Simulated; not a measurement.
# How fast states decay through K3ClO, part 2 of 2

How good a tunnel barrier is K3ClO, and along which direction does it leak most?

PBE DFT, plane waves, PAW files (the session's first sound run).

So far, decay constant at the filling level, zone centre (Å⁻¹): step 3 (complex bands, PBE) 0.187; step 6 (r2SCAN, cutoff 500 eV) 0.229.

### Step 7. The same cell, other settings

This step: PBE DFT, plane waves, PAW files; complex bands by layer matching along the plane's normal; changed: output.transmission.e_range = [-0.5, 0.5], output.transmission.de = 0.035.

This run repeats an earlier one, its twin (the complex run, plane (010)), with two settings changed (output.transmission.e_range, output.transmission.de; files written aside). It is meant to test what the energy window and step decide. Where the input is shown as a difference, that is against the step before, not the twin.

Contents of input.yaml:

```yaml
crystal:
  lattice:
    - [5.1466880083, 0.0, 0.0]
    - [-0.0409349898, 5.1437842981, 0.0]
    - [0.0, 0.0, 5.13676547]
  atoms:
    - { symbol: K, position: [0.49977857, 0.95909176, 0.0] }
    - { symbol: K, position: [0.03099659, 0.99702411, 0.5] }
    - { symbol: K, position: [0.97094368, 0.48399, 0.0] }
    - { symbol: Cl, position: [0.4983898, 0.50162288, 0.5] }
    - { symbol: O, position: [0.99989136, 0.98596925, 0.0] }
kpoints:
  mp_grid: { grid: [5, 5, 5] }
scf:
  occupations: { method: fixed }
hamiltonian:
  xc: pbe
output:
  eigenvalues: true
  transmission:
    leads: [[0, 0]]
    kpoints: [[0.0, 0.0], [-0.0156, 0.0312], [0.5, 0.0]]
    e_range: [-0.5, 0.5]
    de: 0.035
```

On the command line:

```
dft run input.yaml --threads 2 --pin off --max-ram 4096MiB --backend cpu --events-out ev --progress --plain --runs-dir out
```

It took 39 s on 2 threads of AMD EPYC 7R43, shared host; peak memory 0.7 GiB.

Numbers from this step:

```
free energy                                               : -6264.6958 eV
Fermi energy                                              : 4.545 eV
gap on the k-mesh                                         : 1.055 eV
level to which the leads are filled                       : 0.5275 eV from the Fermi level
decay constant at the filling level, zone centre          : 0.1887 Å⁻¹
decay constant at the filling level, slowest listed point : 0.1887 Å⁻¹
```

K parallel (0, 0); values up to 1.5 1/Å, a degenerate pair printed once or twice; energies at which all values exceed this have no row. Im kz of the slowest decaying states against energy, zero at the highest filled level on the SCF mesh:

```csv
energy (eV),decay 1 (Å⁻¹),decay 2 (Å⁻¹),decay 3 (Å⁻¹),decay 4 (Å⁻¹)
-0.500,0.429,0.579,0.591,0.774
-0.465,0.426,0.559,0.571,0.770
-0.430,0.424,0.536,0.549,0.767
-0.395,0.422,0.512,0.526,0.763
-0.360,0.419,0.486,0.500,0.759
-0.290,0.414,0.423,0.441,0.751
-0.255,0.384,0.404,0.412,0.748
-0.220,0.338,0.360,0.409,0.744
-0.185,0.278,0.306,0.407,0.740
-0.150,0.189,0.230,0.404,0.736
-0.115,0.0772,0.401,0.732,0.766
-0.080,0.398,0.728,0.761,0.919
-0.045,0.395,0.724,0.756,0.921
-0.010,0.0599,0.391,0.720,0.751
0.025,0.0680,0.186,0.201,0.387
0.060,0.0958,0.263,0.276,0.382
0.095,0.115,0.313,0.336,0.368
0.130,0.131,0.350,0.370,0.703
0.165,0.143,0.381,0.384,0.699
0.200,0.154,0.395,0.406,0.694
0.235,0.162,0.404,0.428,0.689
0.270,0.169,0.412,0.447,0.685
0.340,0.180,0.394,0.456,0.480
0.375,0.184,0.391,0.470,0.494
0.410,0.186,0.389,0.482,0.507
0.445,0.188,0.387,0.492,0.519
0.480,0.189,0.387,0.501,0.530
```

K parallel (0, 0). The Re kz of states that move upwards by energy, zero at the highest filled level on the SCF mesh:

```csv
energy (eV),channel 1 (Å⁻¹),channel 2 (Å⁻¹),channel 3 (Å⁻¹)
-0.500,-0.327,-,-
-0.465,-0.309,-,-
-0.395,-0.275,-,-
-0.360,-0.258,-,-
-0.325,-0.240,-,-
-0.255,-0.205,-,-
-0.220,-0.187,-,-
-0.185,-0.168,-,-
-0.115,-0.502,-0.125,-
-0.080,-0.386,-0.347,-0.0997
-0.045,-0.256,-0.225,-0.0666
-0.010,-0.0955,-0.0580,-
0.025,-,-,-
0.060,-,-,-
0.095,-,-,-
0.165,-,-,-
0.200,-,-,-
0.235,-,-,-
0.305,-,-,-
0.340,-,-,-
0.375,-,-,-
0.445,-,-,-
0.480,-,-,-
```

K parallel (-0.0156, 0.0312); values up to 1.5 1/Å, a degenerate pair printed once or twice; energies at which all values exceed this have no row. The Im kz of the slowest decaying states by energy, zero at the highest filled level on the SCF mesh:

```
energy (eV)  decay 1 (Å⁻¹)  decay 2 (Å⁻¹)  decay 3 (Å⁻¹)  decay 4 (Å⁻¹)
     -0.500          0.429          0.572          0.592          0.775
     -0.430          0.425          0.528          0.551          0.767
     -0.360          0.420          0.476          0.502          0.760
     -0.290          0.410          0.415          0.443          0.752
     -0.220          0.317          0.364          0.409          0.744
     -0.150          0.132          0.238          0.403          0.736
     -0.080          0.397          0.729          0.766          0.917
     -0.010          0.159          0.388          0.720          0.756
      0.060         0.0993          0.248          0.323          0.367
      0.130          0.133          0.342          0.380          0.703
      0.200          0.156          0.400          0.402          0.695
      0.270          0.172          0.417          0.445          0.685
      0.340          0.183          0.398          0.458          0.480
      0.410          0.189          0.392          0.483          0.508
      0.480          0.192          0.389          0.502          0.531
```

K parallel (-0.0156, 0.0312). The Re kz of states that move upwards by energy, zero at the highest filled level on the SCF mesh:

```csv
energy (eV),channel 1 (Å⁻¹),channel 2 (Å⁻¹),channel 3 (Å⁻¹)
-0.500,-0.326,-,-
-0.465,-0.309,-,-
-0.430,-0.291,-,-
-0.395,-0.274,-,-
-0.360,-0.257,-,-
-0.325,-0.240,-,-
-0.290,-0.223,-,-
-0.255,-0.205,-,-
-0.220,-0.186,-,-
-0.185,-0.167,-,-
-0.150,-0.147,-,-
-0.115,-0.423,-0.124,-
-0.080,-0.403,-0.290,-0.0985
-0.045,-0.274,-0.152,-0.0627
-0.010,-0.131,-0.0200,-
0.025,-,-,-
0.060,-,-,-
0.095,-,-,-
0.130,-,-,-
0.165,-,-,-
0.200,-,-,-
0.235,-,-,-
0.270,-,-,-
0.305,-,-,-
0.340,-,-,-
0.375,-,-,-
0.410,-,-,-
0.445,-,-,-
0.480,-,-,-
```

K parallel (0.5, 0); values up to 1.5 1/Å, a degenerate pair printed once or twice; energies at which all values exceed this have no row. Table of Im kz of the slowest decaying states by energy, zero at the highest filled level on the SCF mesh:

```
energy (eV)  decay 1 (Å⁻¹)  decay 2 (Å⁻¹)  decay 3 (Å⁻¹)  decay 4 (Å⁻¹)
     -0.500          0.541          0.547          0.812          0.916
     -0.465          0.523          0.549          0.812          0.915
     -0.430          0.496          0.555          0.812          0.913
     -0.395          0.466          0.561          0.812          0.912
     -0.360          0.432          0.566          0.811          0.910
     -0.290          0.342          0.575          0.811          0.907
     -0.255          0.275          0.579          0.811          0.906
     -0.220          0.167          0.583          0.811          0.904
     -0.185          0.586          0.810          0.903           1.02
     -0.150          0.589          0.810          0.901           1.02
     -0.115          0.592          0.810          0.900           1.01
     -0.080         0.0776          0.189          0.594          0.809
     -0.045          0.110          0.276          0.597          0.809
     -0.010          0.134          0.332          0.599          0.808
      0.025          0.154          0.373          0.601          0.808
      0.060          0.171          0.406          0.602          0.807
      0.095          0.186          0.433          0.604          0.807
      0.130          0.199          0.456          0.605          0.806
      0.165          0.211          0.476          0.606          0.806
      0.200          0.222          0.494          0.607          0.805
      0.235          0.233          0.509          0.608          0.804
      0.270          0.242          0.523          0.609          0.804
      0.340          0.259          0.548          0.610          0.802
      0.375          0.267          0.558          0.611          0.801
      0.410          0.275          0.568          0.611          0.800
      0.445          0.282          0.577          0.611          0.800
      0.480          0.288          0.588          0.610          0.799
```

The least decay constant is 0.189 Å⁻¹ against 0.187 Å⁻¹ in the twin: no change within 1 %, at 0.52 times the CPU time.

### Step 8. What came out

```json
{
 "band gap": "1.05 eV",
 "least decay constant at mid-gap, normal to (010)": "0.187 Å⁻¹",
 "least decay constant on a mesh, normal to (010)": "0.188 Å⁻¹",
 "least decay constant, r2SCAN": "0.229 Å⁻¹"
}
```

In words: With PBE, the slowest decay at the wavevectors tried is κ = 0.187 Å⁻¹, normal to (010). Through such a film the transmission near mid-gap falls as exp(−2κd), a factor of ten every 6.1 Å. A free electron under a barrier of half the gap would need a mass of 0.25 mₑ to decay at this rate. With r2SCAN the gap goes from 1.05 to 1.45 eV and the decay constant, over the first 2 listed wavevectors (which shift with the band edges), from 0.187 to 0.229 Å⁻¹. A semilocal functional narrows gaps, so real decay constants are likely larger.

[Logs are printed without paths, hosts, clocks, repeated set-up lines and the standing remarks that a program may print on its own settings, such as how far it seeks lower states.]

[Hosts, paths, dates, database ids (printed as entryN), source tags and the programs' standing remarks are cut or masked in the printed files.]
